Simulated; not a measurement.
# YWClO4 (C2/m): Cl_i (6-fold void), q = −1, part 2 of 2

One charge state (−1) of a self-interstitial in YWClO4 (C2/m), run in a cell of 56 host atoms with 1 Cl put in.

Plane-wave PAW DFT, PBEsol and r2SCAN; relaxation and single points of a defect supercell at fixed charge in a uniform background.

So far. Step 3 (Single point on the relaxed structure): Under PBEsol at the first k-point of a 2×2×2 shifted mesh, the highest filled state is spread over 3 of 57 atoms, and the lowest empty one, 2.82 eV above it, is spread over 9 of 57 atoms.

### Step 4. Single point, r2SCAN

r2SCAN on the same structure is run to see how far the result rests on the functional, though not on the errors that semilocal functionals share; the sampling changes too, to one point at (¼, ¼, ¼), so differences hold both changes. This run also reports how far each state near the gap is spread.

The sampling is now one point at (¼, ¼, ¼).

qm1.r2scan/input.yaml reads:

```yaml
crystal:
  checkpoint: "../qm1.relax.run"
  host: checkpoint
total_charge: -1
basis:
  ecutwfc: 500
  xc_grid: 2
hamiltonian:
  xc: r2scan
  pseudopotentials: { kind: paw, paw: { folder: soft_1 } }
kpoints:
  mp_grid: { grid: [1, 1, 1], shift: [0.25, 0.25, 0.25] }
scf:
  occupations: { method: fermi_dirac, width: 0.01 }
  max_iter: 80
output:
  forces: true
  eigenvalues: true
  charged_corrections:
    epsilon: [[3.76, 0.0, 0.07], [0.0, 3.38, 0.0], [0.07, 0.0, 3.7]]
    static_epsilon: [[9.63, 0.0, -0.08], [0.0, 8.78, 0.0], [-0.08, 0.0, 8.85]]
    defect_position: [0.383192, 0.61277, 0.876004]
  eigenstates: { localisation: true }
  populations: true
  band_densities: [{ bands: [v1, v1] }, { bands: [c1, c1] }]
  write_density: true
  write_potential: true
  volumetric_format: npy
checkpoint:
  write: "../qm1.r2scan.run"
  compress: false
  write_wavefunctions: false
  write_every: 100000
```

On the command line:

```bash
$ dft run input.yaml --threads 4 --pin off --max-ram 7536MiB --backend cpu --events-out ev --progress --plain --runs-dir out
```

Wall time 47 s (4 threads of Arm Neoverse V1, shared host); peak memory 2.4 GiB.

Under r2SCAN at one point at (¼, ¼, ¼) the largest force component on this structure is 0.35 eV/Å, so it isn't at rest in these settings.

Under r2SCAN at one point at (¼, ¼, ¼), the highest filled state is spread over 3 of 57 atoms, and the lowest empty one, 3.21 eV above it, is spread over 7 of 57 atoms.

Smooth density of the highest filled band in the ac plane at fractional y = 0.613, through the centre, with atoms of Y and Cl and O within 0.45 Å of it.

Ten steps, logarithmic in the rise over the least value, from '_' (0.00 Å⁻³) to '@' (0.51 Å⁻³), each cell a mean:
```
__......__::++####==%%@@##==..__________________________
::..==++--..++%%@@%%%%@@%%**--__..::......________..::--
**++**%%##----**@@@@****##++--__..--::::::..______::--++
####++####++..::++**==..::::..____....__....______..--++
++**==--++==::__..::..______________________________::==
::::..__......________________________________________..
________________________________________________________
________________________________________________________
________________________________________________________
________________________________________________________
________________________________________________________
________________________________________________________
________________________________________________________
________________________________________________________
________________________________________________________
________________________________________________________
________________________________________________________
________________________________________________________
______________________......____________________________
____________________..--++==::__________________________
______________________--****--..________________________
____________________..++####::__________________________
__________________....::==++--..________________________
__________..::::..--++++--..____________________________
```
Columns run along a (10.0 Å), rows up along c (12.5 Å). Atoms in or near the plane, at fractional coordinates: Y at (0.94, 0.56), Cl at (0.12, 0.37), Cl at (0.08, 0.85), O at (0.65, 0.88), O at (0.67, 0.64), O at (0.45, 0.13), O at (0.42, 0.59), Cl at (0.35, 0.92).

From the caveats of place-levels on the PBEsol run of this state at a 2×2×2 shifted mesh, each cut to its opening words:

- charge −1: it parts from the run at its places by a charge that spreads by about 2.2 Å along one vector (1.7 Å or more is wide), by its potential at epsilon [[3.76, 0, [...]
- charge −1: the far atoms show a dipole or second moment of the defect's charge, for which the correction takes or leaves out 0.224 eV: further moments aren't read, and [...]
- charge −1: its displacements don't fall off away from the defect: farther atoms stand 0.075 Å off the host's places

### Step 5. Results

- charge: −1
- total moment: none, the run has no spin polarisation
- energy gained in the first finished relaxation of this state as set up: 4.01 eV, from the start as set up
- largest displacement from the places given at the start (PBEsol): 0.66 Å
- neighbours of Cl57 (PBEsol): W 2.46, O 2.79, O 2.89, O 3.00, O 3.01, Cl 3.04, O 3.07 Å
- highest filled state at the first k-point (PBEsol, 2×2×2 shifted mesh): spread over 3 of 57 atoms
- lowest empty state at the first k-point (PBEsol, 2×2×2 shifted mesh): 2.82 eV above it, spread over 9 of 57 atoms
- highest filled state at the first k-point (r2SCAN, one point at (¼, ¼, ¼)): spread over 3 of 57 atoms
- lowest empty state at the first k-point (r2SCAN, one point at (¼, ¼, ¼)): 3.21 eV above it, spread over 7 of 57 atoms

At charge −1 the cell relaxes by 4.01 eV from its start (a figure that depends in part on that start) in its first finished relaxation; after the last one (PBEsol) atoms stand up to 0.66 Å from the places given at the start; at the first k-point (PBEsol, 2×2×2 shifted mesh) the highest filled state is spread over 3 of 57 atoms and the lowest empty one lies 2.82 eV above it. place-levels (PBEsol) holds charge −1 at 0 μB, and puts (0/−1) at 0.92 eV above the valence top, with a gap of 3.19 eV. The energy fell by 4.007 eV from the randomly displaced start; against the sites as typed, Cl57 ends farthest off, by 0.66 Å, once the mean shift is taken out. Cl57 ends 0.66 Å from where it was put, so the defect's name tells the start alone. Against a neutral run at the same places, place-levels reads the difference in charge as wide (2.21 Å where it is widest against the cell, wide from 1.66 Å); the carrier so read can be that of either run. Limits (PBEsol results): PBEsol makes the gap too small and tends to spread out bound carriers; spin–orbit coupling, which can matter with heavy atoms, is left out.

[Logs are printed without paths, hosts, clocks, repeated set-up lines and the standing remarks that a program may print on its own settings, such as how far it seeks lower states.]

[Hosts, paths, dates, database ids (printed as entryN), source tags and the programs' standing remarks are cut or masked in the printed files.]

[A defect's name tells the site on which it was built; relaxed atoms can leave that site.]

[For some hosts the program warned that the k-mesh of the response run may be too coarse for force constants and the static dielectric constant; such warnings are not shown here.]
